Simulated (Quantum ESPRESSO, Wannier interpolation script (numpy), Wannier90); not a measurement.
# Strain and the Hall conductivities of TiPt3, part 2 of 2

How sensitive is the Hall response of TiPt3 to the lattice?

Quantum ESPRESSO and Wannier90; PBE, plane waves, spinors with spin–orbit coupling; Wannier interpolation.

So far. Step 6 (Interpolation on dense meshes): On the meshes from coarse to fine the spin Hall component z:xy at 300 K reads 288, 284 and 236 (hbar/e) S/cm. The last step changes it by about 20 %, so the sum is not converged. Step 7 (The state with spin–orbit coupling, Quantum ESPRESSO): The run, held to time reversal, converged; its Fermi energy lies at 25.38 eV on this program's zero.

The database entry behind the starting cell is an old determination (1943), so it need not match the best structure at ambient conditions.

**9. Sums over the zone**

Level of this step: Wannier interpolation of PBE plane-wave DFT on spinors with spin-orbit coupling, PseudoDojo norm-conserving fully relativistic potentials; rigid bands, intrinsic parts (Wannier interpolation script (numpy)).

The same sums are made on Wannier90's model.

File berry.in:

```
seed = w
model = wannier90
reduce_mesh = true
fermi_energy = 25.37839
temperature = 300
threads = 4
electrons = 34
meshes = 12 12 12  28 28 28  40 40 40
outer_window = 13.98 67.9
frozen_window = 13.98 28.38
l_leaves_out = 2 5 8 11  # p shells of the metals
broadening = 0.1
```

The run is started by

```sh
> python berry.py berry.in
```

The program printed:

```text
Wannier interpolation of Berry-phase quantities

 bands 146, functions 72, k-points 64 (4 4 4), neighbours 6
 states in the outer window: 128 to 144; frozen: 42 to 48
 subspace: Omega_I = 58.0167 A^2 [...]; least singular value of the projections 1.05e-01; [...]; share on the trial orbitals 0.9914
 total spread 100.7249 A^2
   n      centre (A)                     spread (A^2)
   1    0.0000    0.0000    0.0000     2.2036
   2    0.0000    0.0000    0.0000     2.2036
   3    0.0000    0.0000    0.0000     2.2958
   4    0.0000    0.0000    0.0000     2.2958
   5    0.0000    0.0000    0.0000     2.2958
   6    0.0000    0.0000    0.0000     2.2958
[...]
sums are averaged over 96 operations of the point group (48 with time reversal)
 Fermi level of the model for 34 electrons at 300 K: 25.3199 eV (-59 meV from the typed one)
 model ready after 7 s

 anomalous Hall conductivity at the Fermi level (S/cm)
   mesh            T = 0: yz          zx          xy    |  T: yz          zx          xy       seconds   points summed
   12   12   12          0.0         0.0         0.0  |         0.0         0.0         0.0       6.6      1728
   28   28   28          0.0         0.0         0.0  |         0.0         0.0         0.0       4.7      1280
   40   40   40          0.0         0.0         0.0  |         0.0         0.0         0.0      12.7      3584
 mesh 12 12 12: spin Hall z:xy x:yz y:zx     395.4     395.4     395.4; orbital    1876.1    1876.1    1876.1; Nernst   0.000   0.000   0.000
 mesh 28 28 28: spin Hall z:xy x:yz y:zx     305.9     305.9     305.9; orbital    1800.1    1800.1    1800.1; Nernst   0.000   0.000   0.000
 mesh 40 40 40: spin Hall z:xy x:yz y:zx     303.3     303.3     303.3; orbital    1789.0    1789.0    1789.0; Nernst   0.000   0.000   0.000
 largest part removed by the averaging on the shifted mesh 12 12 12 (noise of model and mesh): ahc 0, shc 154, ohc 160

 at the Fermi level, T = 300 K: states below 34.000, density of states 0.954 /eV a cell
[...]
plasma energies xx yy zz (eV):    2.448    2.448    2.448
[...]
spin Hall conductivity ((hbar/e) S/cm); rows current, columns field
   x         0.0        0.0        0.0
             0.0        0.0      303.3
             0.0     -303.3        0.0
   y         0.0        0.0     -303.3
             0.0        0.0        0.0
           303.3        0.0        0.0
   z         0.0      303.3        0.0
          -303.3        0.0        0.0
             0.0        0.0        0.0
 orbital (atom-centred) Hall conductivity ((hbar/e) S/cm); rows current, columns field
   x         0.0        0.0        0.0
             0.0        0.0     1789.0
             0.0    -1789.0        0.0
   y         0.0        0.0    -1789.0
             0.0        0.0        0.0
          1789.0        0.0        0.0
   z         0.0     1789.0        0.0
         -1789.0        0.0        0.0
             0.0        0.0        0.0
[...]
done after 31 s
```

Wall time 32 s (4 threads of Arm Neoverse V2, shared host); peak memory 0.99 GiB.

Counting electrons on the dense mesh moves the Fermi energy by -59 meV from the typed one; the mesh and smearing of the self-consistent run and the miss of the model all enter. All sums of the script use the moved value.

The model follows the run's bands within 1.5 eV of the Fermi energy to 6.4 meV r.m.s. and 44 meV at worst, inside the 50 and 400 meV that were set as limits.

On the meshes from coarse to fine the spin Hall component z:xy at 300 K reads 395, 306 and 303 (hbar/e) S/cm. The last step changes it by under 1 %.

**10. The other members**

The remaining members follow the same steps, on meshes that follow the cell. Their meshes and the values on the three meshes of the zone sum are listed; a run whose values don't stand shows the reason.

```csv
run,SCF mesh,Wannier mesh,finest sum,spin Hall value on the three meshes
volume strain -0.040,6×6×6,4×4×4,40×40×40,"365, 254, 272"
volume strain +0.020,6×6×6,4×4×4,40×40×40,"258, 260, 231"
volume strain +0.060,5×5×5,4×4×4,40×40×40,"221, 193, 195"
```

**11. Trends**

```csv
run,spin Hall conductivity ((hbar/e) S/cm),"miss along the path near the Fermi energy, r.m.s. (eV)"
unstrained,236,0.0044
volume strain -0.080,303,0.0064
volume strain -0.040,272,0.0055
volume strain +0.020,231,0.004
volume strain +0.060,195,0.0041
```

The runs together, line z:xy. Spin Hall conductivity, z:xy against shift of the Fermi energy, zero at the neutral filling; values in (hbar/e) S/cm:

```csv
shift of the Fermi energy (eV),unstrained,volume strain -0.080,volume strain -0.040,volume strain +0.020,volume strain +0.060
-1.50,-292,-196,-259,-267,-127
-1.40,-232,-102,-149,-209,-206
-1.25,-49.4,-10.6,-44,-48.8,-52.8
-1.15,17.7,21.4,25.9,13.5,48.1
-1.00,44.2,37,38.3,48.8,61.7
-0.90,47.8,53.2,53.2,48.2,53.2
-0.80,52.7,28.1,43.6,54.6,49.3
-0.65,52.4,13.6,42,53,81.8
-0.55,113,70,91.3,122,144
-0.40,228,191,208,238,289
-0.30,370,346,383,402,460
-0.20,467,445,483,458,407
-0.05,293,358,327,280,240
0.00,236,303,272,231,195
0.05,183,246,222,179,150
0.20,148,97.2,125,155,179
0.30,220,134,178,239,276
0.40,324,205,248,364,444
0.55,802,725,776,820,853
0.65,996,928,926,1051,1164
0.80,1109,1084,1090,1138,1121
0.90,1106,984,1075,1044,855
1.00,885,1076,1067,730,503
1.15,392,888,622,290,126
1.25,160,550,325,22.7,-288
1.40,-382,202,-78.7,-499,-602
1.50,-583,-136,-446,-586,-444
```

The three components z:xy, x:yz and y:zx, in (ħ/e) S/cm:

```csv
run,z:xy,x:yz,y:zx
unstrained,236,236,236
volume strain -0.080,303,303,303
volume strain -0.040,272,272,272
volume strain +0.020,231,231,231
volume strain +0.060,195,195,195
```

**12. What came out**

| Quantity | Value |
| --- | --- |
| spin Hall conductivity z:xy, unstrained | 236 (hbar/e) S/cm, in doubt |
| spin Hall conductivity z:xy, volume strain -0.080 | 303 (hbar/e) S/cm |
| spin Hall conductivity z:xy, volume strain -0.040 | 272 (hbar/e) S/cm |
| spin Hall conductivity z:xy, volume strain +0.020 | 231 (hbar/e) S/cm, in doubt |
| spin Hall conductivity z:xy, volume strain +0.060 | 195 (hbar/e) S/cm |

**Reading.** The three components, equal by symmetry, span 195 to 303 (ħ/e) S/cm over the 5 runs whose values stand. Atoms moved with the cell and were not relaxed. In doubt for unstrained: the spin Hall value (not converged in the mesh; on the coarsest mesh the averaging over the point group removed a part that isn't small against it). In doubt for volume strain +0.020: the spin Hall value (not converged in the mesh; on the coarsest mesh the averaging over the point group removed a part that isn't small against it). Only the intrinsic part is computed; wherever there are carriers, scattering adds side-jump and skew parts of either sign.

[Logs and program files are shortened in this print: banners, set-up blocks, solver, clock and traceback lines can be left out without a mark of their own.]

[Logs are printed without paths, hosts, clocks, repeated set-up lines and the standing remarks that a program may print on its own settings, such as how far it seeks lower states.]

[Hosts, paths, dates, database ids (printed as entryN), source tags and the programs' standing remarks are cut or masked in the printed files.]

[Where a cell is said to come from a database of computed structures, the database is the Materials Project.]

[Lattice constants of own cells that a recipe calls measured were typed without a cited source.]

[This study's Quantum ESPRESSO runs used version 7.5.]
